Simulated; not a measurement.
## H_i (6-fold void) (+1) in a 144-atom cell of LaNbO4 (I4_1/a)

Aim: the structure, spin and electronic states of H_i (6-fold void) in LaNbO4 (I4_1/a) with charge +1. The model is a cell of 144 host atoms with 1 H put in.

Main program and level: unnamed code; plane-wave PAW DFT, LDA; relaxation and single points of a defect supercell at fixed charge in a uniform background.

### 1. The starting structure

The cell holds 145 atoms: 24 La, 24 Nb, 96 O and 1 H. Cell: a = 13.593 Å, b = 13.593 Å, c = 20.390 Å, α = 133.9°, β = 133.9°, γ = 67.3°. It derives from LaNbO4 (space group I4_1/a). Nearest the centre at fractional (0.642, 0.642, 0.667): H145 at 0.00 Å, O137 at 2.12 Å, O128 at 2.12 Å, O138 at 2.16 Å, O19 at 2.16 Å, O144 at 2.26 Å, O129 at 2.26 Å, Nb135 at 2.44 Å. The cell carries charge +1.

Screening for the image-charge correction: ε∞ = (4.92, 4.92, 4.71), ε0 = (22.11, 22.11, 14.73), computed on the host (DFPT, PBEsol, on the LDA cell), and a cell off the functional's own equilibrium shifts the ionic part.

The cell's shortest repeat is 12.6 Å.

### 2. Relaxation, LDA

Each atom starts 0.03 Å or so off its site in a random direction. Forces are taken at the zone centre alone. The cell holds 1 electron fewer than the neutral one, with a uniform background that keeps it neutral on the whole.

Contents of qp1.relax_smeared/input.yaml:

```yaml
crystal:
  lattice:
    - [-2.6634129, 2.6634129, 5.65744304]
    - [2.6634129, -2.6634129, 5.65744304]
    - [2.6634129, 2.6634129, -5.65744304]
  atoms:
    - { symbol: La, position: [0.0, 0.0, 0.0] }
    - { symbol: La, position: [0.75, 0.25, 0.5] }
    - { symbol: Nb, position: [0.5, 0.5, 0.0] }
    - { symbol: Nb, position: [0.25, 0.75, 0.5] }
    - { symbol: O, position: [0.65157509, 0.58034715, 0.40943936] }
    - { symbol: O, position: [0.33034715, 0.42090779, 0.42877205] }
    - { symbol: O, position: [0.99213573, 0.90157509, 0.57122795] }
    - { symbol: O, position: [0.17090779, 0.24213573, 0.59056064] }
    - { symbol: O, position: [0.57909221, 0.00786427, 0.90943936] }
    - { symbol: O, position: [0.75786427, 0.34842491, 0.92877205] }
    - { symbol: O, position: [0.41965285, 0.82909221, 0.07122795] }
    - { symbol: O, position: [0.09842491, 0.66965285, 0.09056064] }
  supercell: [2, 2, 3]
  defects:
    - { interstitial: { symbol: H, position: [0.642372, 0.642372, 0.666667] } }
total_charge: 1
basis:
  ecutwfc: 420
  xc_grid: 2
hamiltonian:
  xc: lda
kpoints:
  mp_grid: { grid: [1, 1, 1] }
scf:
  occupations: { method: fermi_dirac, width: 0.01 }
  max_iter: 80
output:
  forces: true
  charged_corrections:
    epsilon: [4.92, 4.92, 4.71]
    static_epsilon: [22.11, 22.11, 14.73]
relax:
  f_tol: 0.01
  max_steps: 80
  random_displacement: { amplitude: 0.03, seed: 7 }
checkpoint:
  write: "../qp1.relax_smeared.run"
  compress: false
  write_wavefunctions: true
  write_every: 100000
```

Launch:

```
$ dft run input.yaml --threads 4 --pin off --max-ram 15073MiB --backend cpu --events-out ev --progress --plain --runs-dir out
```

Numbers of over 12 decimals in the logs are rounded to 6 here.

Log:

```text
[... repeated set-up lines and file paths are left out, and long positions are rounded to six places ...]
Engine: dft, aarch64-unknown-linux-gnu
Pseudopotentials: kind: paw
Pseudopotential: La, paw, valence charge 11, recommended cutoff 420 eV (normal), La.paw
Pseudopotential: Nb, paw, valence charge 13, recommended cutoff 420 eV (normal), Nb.paw
Pseudopotential: O, paw, valence charge 6, recommended cutoff 420 eV (normal), O.paw
Pseudopotential: H, paw, valence charge 1, recommended cutoff 420 eV (normal), H.paw
Functional definition: SPW92
  exchange = slater_x
  correlation = pw_c
Crystal: 145 atoms, lattice volume = 1926.364 Å³
Basis set: ecut = 420 eV, 37643 PW (Γ), exchange–correlation on 192×192×288 points (8 copies of the dense FFT grid, shifted against one another)
Bands: 721, of which v1, the nominal top of the filled ones, is band 576 counted from 1 (575 counted from 0)
Symmetry: 1 space group operations
k-points: 1
Non-local potential: La, projectors of the file, l = 0: 3, l = 1: 2, l = 2: 2, l = 3: 3
Non-local potential: Nb, projectors of the file, l = 0: 3, l = 1: 2, l = 2: 2, l = 3: 1
Non-local potential: O, projectors of the file, l = 0: 2, l = 1: 2, l = 2: 1
Non-local potential: H, projectors of the file, l = 0: 2, l = 1: 1
PAW form: soft (Blöchl's): semilocal exchange-correlation on the pseudo side does not see the compensation charge
PAW frozen core: La, regenerated for the run's functional, and the local potential with it (the file was generated under x = pbe(κ = 0.804, μ = 0.219515), c = pbe(β = 0.066725))
PAW frozen core: Nb, regenerated for the run's functional, and the local potential with it (the file was generated under x = pbe(κ = 0.804, μ = 0.219515), c = pbe(β = 0.066725))
PAW frozen core: O, regenerated for the run's functional, and the local potential with it (the file was generated under x = pbe(κ = 0.804, μ = 0.219515), c = pbe(β = 0.066725))
PAW one-centre angular grid: La, 590 points (default); XC on 64 Gauss nodes
PAW one-centre angular grid: Nb, 590 points (default); XC on 64 Gauss nodes
PAW one-centre angular grid: O, 110 points (default); XC on 64 Gauss nodes
PAW one-centre angular grid: H, 110 points (default); XC on 64 Gauss nodes
Initial density: superposition of atomic densities (neutral atoms scaled as one to the charged cell's electrons: chi_scale 0, normalization atom), corrected by the library's trained network
Initial wavefunctions: pseudopotential atomic-orbital guess
Functional: x = slater, c = lda
SCF iter   1: F=—  HF=-305998.526740 eV  |F-HF|=—  |Δ(HF+E_count)|=         —  Δρ=1.85e-2  dr2=8.01e0  ethr=1.77e-3  ⟨swp⟩=5.0  Hψ=2826  notcnv=0  defer=114
preconditioner: auto → Resta (q_TF=auto, 2.504 Å⁻¹)  ε∞=5.8  [insulator: Δε(μ)=2.494 eV  Ē_g=11.603 eV  σ=0.010 eV  W_gap=1.00  n_scr=502 (ndim 8)  ℏωp=25.5 eV  f_vac=0.024  D(μ)=0.00/eV (n_scr^D=0)  ε∞_Penn≈5.8]
SCF iter   2: F=—  HF=-305996.873126 eV  |F-HF|=—  |Δ(HF+E_count)|=    1.65e0  Δρ=7.49e-3  dr2=1.18e0  ethr=6.95e-4  ⟨swp⟩=3.0  Hψ=1300  notcnv=0  defer=138
SCF iter   3: F=—  HF=-305996.645926 eV  |F-HF|=—  |Δ(HF+E_count)|=   2.27e-1  Δρ=3.05e-3  dr2=2.70e-1  ethr=1.02e-4  ⟨swp⟩=7.0  Hψ=895  notcnv=0  defer=138
SCF iter   4: F=—  HF=-305996.588463 eV  |F-HF|=—  |Δ(HF+E_count)|=   5.75e-2  Δρ=1.38e-3  dr2=6.18e-2  ethr=2.34e-5  ⟨swp⟩=4.0  Hψ=1136  notcnv=0  defer=137
SCF iter   5: F=—  HF=-305996.574925 eV  |F-HF|=—  |Δ(HF+E_count)|=   1.35e-2  Δρ=7.41e-4  dr2=1.15e-2  ethr=5.37e-6  ⟨swp⟩=6.0  Hψ=1064  notcnv=0  defer=137
SCF iter   6: F=—  HF=-305996.572350 eV  |F-HF|=—  |Δ(HF+E_count)|=   2.57e-3  Δρ=1.10e-4  dr2=3.11e-4  ethr=9.95e-7  ⟨swp⟩=3.0  Hψ=1051  notcnv=0  defer=137
SCF iter   7: F=—  HF=-305996.577055 eV  |F-HF|=—  |Δ(HF+E_count)|=   4.71e-3  Δρ=8.11e-5  dr2=1.25e-4  ethr=2.70e-8  ⟨swp⟩=2.0  Hψ=1206  notcnv=0  defer=137
SCF iter   8: F=—  HF=-305996.577037 eV  |F-HF|=—  |Δ(HF+E_count)|=   1.88e-5  Δρ=2.58e-5  dr2=1.25e-5  ethr=1.09e-8  ⟨swp⟩=2.0  Hψ=1040  notcnv=0  defer=137
SCF iter   9: F=-305996.577036 eV  HF=-305996.577036 eV  |F-HF|=3.80e-7  |Δ(HF+E_count)|=   5.08e-7  Δρ=8.40e-6  dr2=1.49e-6  ethr=2.17e-10  ⟨swp⟩=4.0  Hψ=2189  notcnv=0
SCF 1 converged in 9 iterations: F = -305996.577036 eV  dr2 = 1.49e-6
  greatest PAW one-centre occupation: 0.998 electrons in one spin orbital (limit 2), on the Nb atom at site 51 (counted from 0), in its partial waves of l = 0
relax step   1: F+E_penalty+E_count = -305996.57703578 eV  Δ(F+E_penalty+E_count) = +0.000e0 eV  max|allowed force component| = 3.147e0 eV/Å  Δτ_max = 0.0000 Å  (9 SCF iters, dr2 threshold 2.50e-6 eV, accepted)
[... the SCF cycles and remarks between the steps are left out from here to the last step ...]
relax step   2: F+E_penalty+E_count = -305997.52801148 eV  Δ(F+E_penalty+E_count) = -9.510e-1 eV  max|allowed force component| = 1.847e0 eV/Å  Δτ_max = 0.1949 Å  (7 SCF iters, dr2 threshold 1.00e-4 eV, accepted)
relax step   3: F+E_penalty+E_count = -305998.17295464 eV  Δ(F+E_penalty+E_count) = -6.449e-1 eV  max|allowed force component| = 9.294e-1 eV/Å  Δτ_max = 0.1793 Å  (7 SCF iters, dr2 threshold 1.00e-4 eV, accepted)
relax step   4: F+E_penalty+E_count = -305998.70163892 eV  Δ(F+E_penalty+E_count) = -5.287e-1 eV  max|allowed force component| = 1.648e0 eV/Å  Δτ_max = 0.1961 Å  (6 SCF iters, dr2 threshold 1.00e-4 eV, accepted)
relax step   5: F+E_penalty+E_count = -305999.31570964 eV  Δ(F+E_penalty+E_count) = -6.141e-1 eV  max|allowed force component| = 2.359e0 eV/Å  Δτ_max = 0.1952 Å  (5 SCF iters, dr2 threshold 1.00e-4 eV, accepted)
relax step   6: F+E_penalty+E_count = -306000.03570892 eV  Δ(F+E_penalty+E_count) = -7.200e-1 eV  max|allowed force component| = 2.094e0 eV/Å  Δτ_max = 0.1994 Å  (6 SCF iters, dr2 threshold 1.00e-4 eV, accepted)
relax step   7: F+E_penalty+E_count = -306000.53171292 eV  Δ(F+E_penalty+E_count) = -4.960e-1 eV  max|allowed force component| = 7.710e-1 eV/Å  Δτ_max = 0.1960 Å  (6 SCF iters, dr2 threshold 1.00e-4 eV, accepted)
relax step   8: F+E_penalty+E_count = -306000.73981183 eV  Δ(F+E_penalty+E_count) = -2.081e-1 eV  max|allowed force component| = 4.546e-1 eV/Å  Δτ_max = 0.1950 Å  (6 SCF iters, dr2 threshold 8.06e-5 eV, accepted)
relax step   9: F+E_penalty+E_count = -306000.81418123 eV  Δ(F+E_penalty+E_count) = -7.437e-2 eV  max|allowed force component| = 3.482e-1 eV/Å  Δτ_max = 0.1364 Å  (6 SCF iters, dr2 threshold 2.80e-5 eV, accepted)
relax step  10: F+E_penalty+E_count = -306000.83297386 eV  Δ(F+E_penalty+E_count) = -1.879e-2 eV  max|allowed force component| = 3.365e-1 eV/Å  Δτ_max = 0.0768 Å  (6 SCF iters, dr2 threshold 4.22e-5 eV, accepted)
relax step  11: F+E_penalty+E_count = -306000.79508834 eV  Δ(F+E_penalty+E_count) = +3.789e-2 eV  max|allowed force component| = 4.811e-1 eV/Å  Δτ_max = 0.1707 Å  (7 SCF iters, dr2 threshold 6.65e-5 eV, rejected (line search))
relax step  12: F+E_penalty+E_count = -306000.86335135 eV  Δ(F+E_penalty+E_count) = -3.038e-2 eV  max|allowed force component| = 3.485e-1 eV/Å  Δτ_max = 0.0842 Å  (10 SCF iters, accepted)
relax step  13: F+E_penalty+E_count = -306000.89366423 eV  Δ(F+E_penalty+E_count) = -3.031e-2 eV  max|allowed force component| = 7.615e-2 eV/Å  Δτ_max = 0.0466 Å  (5 SCF iters, dr2 threshold 1.00e-4 eV, accepted)
relax step  14: F+E_penalty+E_count = -306000.90693931 eV  Δ(F+E_penalty+E_count) = -1.328e-2 eV  max|allowed force component| = 1.884e-1 eV/Å  Δτ_max = 0.0654 Å  (9 SCF iters, dr2 threshold 3.62e-7 eV, accepted)
relax step  15: F+E_penalty+E_count = -306000.91978829 eV  Δ(F+E_penalty+E_count) = -1.285e-2 eV  max|allowed force component| = 2.009e-1 eV/Å  Δτ_max = 0.0358 Å  (7 SCF iters, dr2 threshold 2.22e-6 eV, accepted)
relax step  16: F+E_penalty+E_count = -306000.93297639 eV  Δ(F+E_penalty+E_count) = -1.319e-2 eV  max|allowed force component| = 1.473e-1 eV/Å  Δτ_max = 0.0563 Å  (5 SCF iters, dr2 threshold 4.03e-5 eV, accepted)
relax step  17: F+E_penalty+E_count = -306000.93967339 eV  Δ(F+E_penalty+E_count) = -6.697e-3 eV  max|allowed force component| = 6.190e-2 eV/Å  Δτ_max = 0.0423 Å  (7 SCF iters, dr2 threshold 1.17e-5 eV, accepted)
relax step  18: F+E_penalty+E_count = -306000.94269581 eV  Δ(F+E_penalty+E_count) = -3.022e-3 eV  max|allowed force component| = 2.406e-1 eV/Å  Δτ_max = 0.0343 Å  (8 SCF iters, dr2 threshold 6.76e-7 eV, accepted)
relax step  19: F+E_penalty+E_count = -306000.94818864 eV  Δ(F+E_penalty+E_count) = -5.493e-3 eV  max|allowed force component| = 4.527e-2 eV/Å  Δτ_max = 0.0121 Å  (5 SCF iters, dr2 threshold 1.02e-5 eV, accepted)
relax step  20: F+E_penalty+E_count = -306000.95193085 eV  Δ(F+E_penalty+E_count) = -3.742e-3 eV  max|allowed force component| = 3.521e-2 eV/Å  Δτ_max = 0.0335 Å  (9 SCF iters, dr2 threshold 1.28e-7 eV, accepted)
relax step  21: F+E_penalty+E_count = -306000.95313041 eV  Δ(F+E_penalty+E_count) = -1.200e-3 eV  max|allowed force component| = 3.139e-2 eV/Å  Δτ_max = 0.0119 Å  (8 SCF iters, accepted)
relax step  22: F+E_penalty+E_count = -306000.95344197 eV  Δ(F+E_penalty+E_count) = -3.116e-4 eV  max|allowed force component| = 2.055e-2 eV/Å  Δτ_max = 0.0066 Å  (6 SCF iters, dr2 threshold 5.96e-7 eV, accepted)
relax step  23: F+E_penalty+E_count = -306000.95354792 eV  Δ(F+E_penalty+E_count) = -1.059e-4 eV  max|allowed force component| = 2.185e-2 eV/Å  Δτ_max = 0.0044 Å  (5 SCF iters, dr2 threshold 1.81e-7 eV, accepted)
relax step  24: F+E_penalty+E_count = -306000.95374963 eV  Δ(F+E_penalty+E_count) = -2.017e-4 eV  max|allowed force component| = 8.169e-3 eV/Å  Δτ_max = 0.0031 Å  (6 SCF iters, dr2 threshold 2.05e-7 eV, accepted)
iter 1 solved again at ethr=5.66e-12 eV; its pass at ethr=3.10e-3 eV (dr2=6.52e-8 eV) is discarded
SCF iter   1: F=—  HF=-306000.953750 eV  |F-HF|=—  |Δ(HF+E_count)|=         —  Δρ=1.88e-6  dr2=6.48e-8  ethr=5.66e-12  ⟨swp⟩=2.0  Hψ=2004  notcnv=0  defer=136
SCF iter   2: F=-306000.953750 eV  HF=-306000.953750 eV  |F-HF|=5.59e-9  |Δ(HF+E_count)|=   6.17e-9  Δρ=9.15e-7  dr2=1.77e-8  ethr=5.63e-12  ⟨swp⟩=3.0  Hψ=1877  notcnv=0
SCF 25 converged in 2 iterations: F = -306000.953750 eV  dr2 = 1.77e-8
relax step  25: F+E_penalty+E_count = -306000.95374966 eV  Δ(F+E_penalty+E_count) = -2.526e-8 eV  max|allowed force component| = 8.135e-3 eV/Å  Δτ_max = 0.0000 Å  (2 SCF iters, accepted)
NSCF: frozen V_eff on 1 k-points
the band table was solved once a step of the walk had ended and its energy, with any forces and stress, was formed, with the checks that follow a solve (2934 applications of the Hamiltonian). They found nothing against the state; [...]
SCF converged after 2 iterations
Free energy (F): -306000.953750 eV
Harris-Foulkes:  -306000.953750 eV  (|F-HF|=5.59e-9)
Internal energy: -306000.953750 eV  (E = F + TS)
E sigma→0 (E₀):  -306000.953750 eV
Fermi energy:    10.963834 eV
--- Per-component energies (eV) ---
  E_band       = -3984.361010
  E_kinetic    = 30898.721399
  E_local      = -63226.047705  (includes V_loc(G=0)·N_el)
  E_nonlocal   = 10086.482606
  E_hartree    = 21848.841399
  E_xc         = -14507.907848
  E_vxc        = -17642.926038  (∫ρ·V_xc dr)
  E_paw        = -211130.558304  (= ΣΔE_a)
  E_vpaw       = -7798.512819  (= ΣTr[D̂ρ^β])
  E_aug_tail   = 0.239022  (compensation charges beyond the density's cutoff)
  E_ewald      = -79997.990638
  E_core_change = 27.266319  (= ΣΔE_core)
  E_smearing   = -0.000000  (= −TS)
  E_closure    = -0.000000  (closes the sum)
  E_deformation_potential = 19.449719  (in the stress; not in F)
  Σ components = -306000.953750   (vs F -306000.953750, Δ=0.00e0)
--- Forces (eV/Å), atoms counted from 1 ---
  atom   1  La    -0.00102852     0.00030597     0.00023177
  atom   2  La    -0.00097678     0.00026057     0.00086179
  [... 16 atoms left out ...]
  atom  19  O     -0.00398225    -0.00807699    -0.00298172
  [... 108 atoms left out ...]
  atom 128  O      0.00021287     0.00080887     0.00143907
  atom 129  O      0.00169703     0.00474477     0.00272530
  [... 4 atoms left out ...]
  atom 134  La    -0.00052951     0.00317702     0.00200332
  atom 135  Nb     0.00083398    -0.00351473    -0.00087472
  atom 136  Nb    -0.00201576    -0.00019269    -0.00086068
  atom 137  O      0.00084467     0.00228256    -0.00256975
  atom 138  O      0.00782137     0.00089998    -0.00155234
  [... 5 atoms left out ...]
  atom 144  O      0.00244756     0.00206221    -0.00028252
  atom 145  H     -0.00813520     0.00700201     0.00564285
  max |Σ_I F_I| component: 2.59e-5 eV/Å
--- Charged-cell corrections in eV (Makov–Payne, q = +1.000 e, ε = [22.110, 22.110, 14.730]) ---
  F (periodic)     = -306000.953750  (uncorrected; the corrections below are reported, never added to it)
  E_corr1          = +0.086241  (monopole, q²α_M/2ε̄L, of the cell on which ε is isotropic)
  F Makov-Payne    = -306000.867509  (F + E_corr1; no measured alignment; for a localised charge, not one spread in a band: unchecked)
  no potential alignment in this run, which stands beside a crystal: run the host's input off dft write-host-input, and read the two finished runs by dft place-levels (neither reads a slab, a wire or a sheet, whose cell leaves a vacuum)
--- Band table (eV) ---
  k-point 0: bands = ["-45.0174", "-44.8305", "-44.7990", "-44.7926", [... 713 left out ...] "14.7474", "14.7515", "14.7548", "14.7560"]
--- Relaxed structure (25 steps of the walk, 24 accepted, 0 SCFs on fresh bases) ---
  F+E_penalty+E_count = -306000.95374966 eV   max|allowed force component| = 8.135e-3 eV/Å
  atoms:
    - { symbol: La, position: [-0.002485, -0.006667, -0.009479] }
    - { symbol: La, position: [0.376864, 0.131576, 0.174666] }
    [... 16 atoms left out ...]
    - { symbol: O, position: [0.515501, 0.485805, 0.554456] }
    [... 108 atoms left out ...]
    - { symbol: O, position: [0.587898, 0.637589, 0.540000] }
    - { symbol: O, position: [0.793254, 0.488172, 0.629723] }
    [... 4 atoms left out ...]
    - { symbol: La, position: [0.886235, 0.615758, 0.829016] }
    - { symbol: Nb, position: [0.758393, 0.752974, 0.662876] }
    - { symbol: Nb, position: [0.613005, 0.878267, 0.836588] }
    - { symbol: O, position: [0.835951, 0.779280, 0.793380] }
    - { symbol: O, position: [0.660124, 0.688469, 0.779528] }
    [... 5 atoms left out ...]
    - { symbol: O, position: [0.538279, 0.845665, 0.705020] }
    - { symbol: H, position: [0.614343, 0.627427, 0.692713] }
```

It took 18 min on 4 threads of Arm Neoverse V1, shared host; peak memory 4.3 GiB; 70 min of CPU time.

Relaxation path (22 of 25):

| step | energy less that of the first step (eV) | largest force component (eV/Å) |
| --- | --- | --- |
| 1 | 0.0000 | 3.1466 |
| 2 | -0.9510 | 1.8474 |
| 3 | -1.5959 | 0.9294 |
| 4 | -2.1246 | 1.6483 |
| 6 | -3.4587 | 2.0941 |
| 7 | -3.9547 | 0.7710 |
| 8 | -4.1628 | 0.4546 |
| 9 | -4.2371 | 0.3482 |
| 10 | -4.2559 | 0.3365 |
| 11 | -4.2181 | 0.4811 |
| 12 | -4.2863 | 0.3485 |
| 14 | -4.3299 | 0.1884 |
| 15 | -4.3428 | 0.2009 |
| 16 | -4.3559 | 0.1473 |
| 17 | -4.3626 | 0.0619 |
| 18 | -4.3657 | 0.2406 |
| 19 | -4.3712 | 0.0453 |
| 20 | -4.3749 | 0.0352 |
| 22 | -4.3764 | 0.0205 |
| 23 | -4.3765 | 0.0219 |
| 24 | -4.3767 | 0.0082 |
| 25 | -4.3767 | 0.0081 |

Relaxation step 11 was tried and not accepted.

The atoms that moved most (Å, from the sites as typed, ahead of the random displacement):

| atom | dx | dy | dz | length |
| --- | --- | --- | --- | --- |
| H145 | 0.277 | 0.138 | -0.929 | 0.979 |
| O138 | -0.331 | -0.150 | 0.203 | 0.417 |
| O19 | 0.328 | 0.162 | 0.094 | 0.377 |
| O119 | -0.294 | -0.188 | 0.121 | 0.369 |
| O58 | 0.224 | 0.125 | -0.051 | 0.262 |
| O137 | -0.191 | 0.034 | 0.157 | 0.249 |
| O10 | 0.235 | 0.070 | -0.039 | 0.248 |
| O67 | 0.245 | 0.022 | 0.007 | 0.246 |

The largest force component ends at 0.0081 eV/Å, within the tolerance of 0.01 eV/Å. The energy fell by 4.38 eV, counted from the randomly displaced start.

Neighbours of H145 at the end:

| atom | distance (Å) |
| --- | --- |
| O138 | 1.023 |
| O19 | 1.639 |
| La133 | 2.467 |
| Nb136 | 2.529 |
| O58 | 2.592 |
| O144 | 2.626 |
| O107 | 2.662 |
| La134 | 2.708 |

Among the atoms that came to bonding distance: O138–H145 1.02 Å (from 2.16).

(Part 1 of 2 ends here.)

[Logs are printed without paths, hosts, clocks, repeated set-up lines and the standing remarks that a program may print on its own settings, such as how far it seeks lower states.]

[Hosts, paths, dates, database ids (printed as entryN), source tags and the programs' standing remarks are cut or masked in the printed files.]

[A defect's name tells the site on which it was built; relaxed atoms can leave that site.]

[For some hosts the program warned that the k-mesh of the response run may be too coarse for force constants and the static dielectric constant; such warnings are not shown here.]
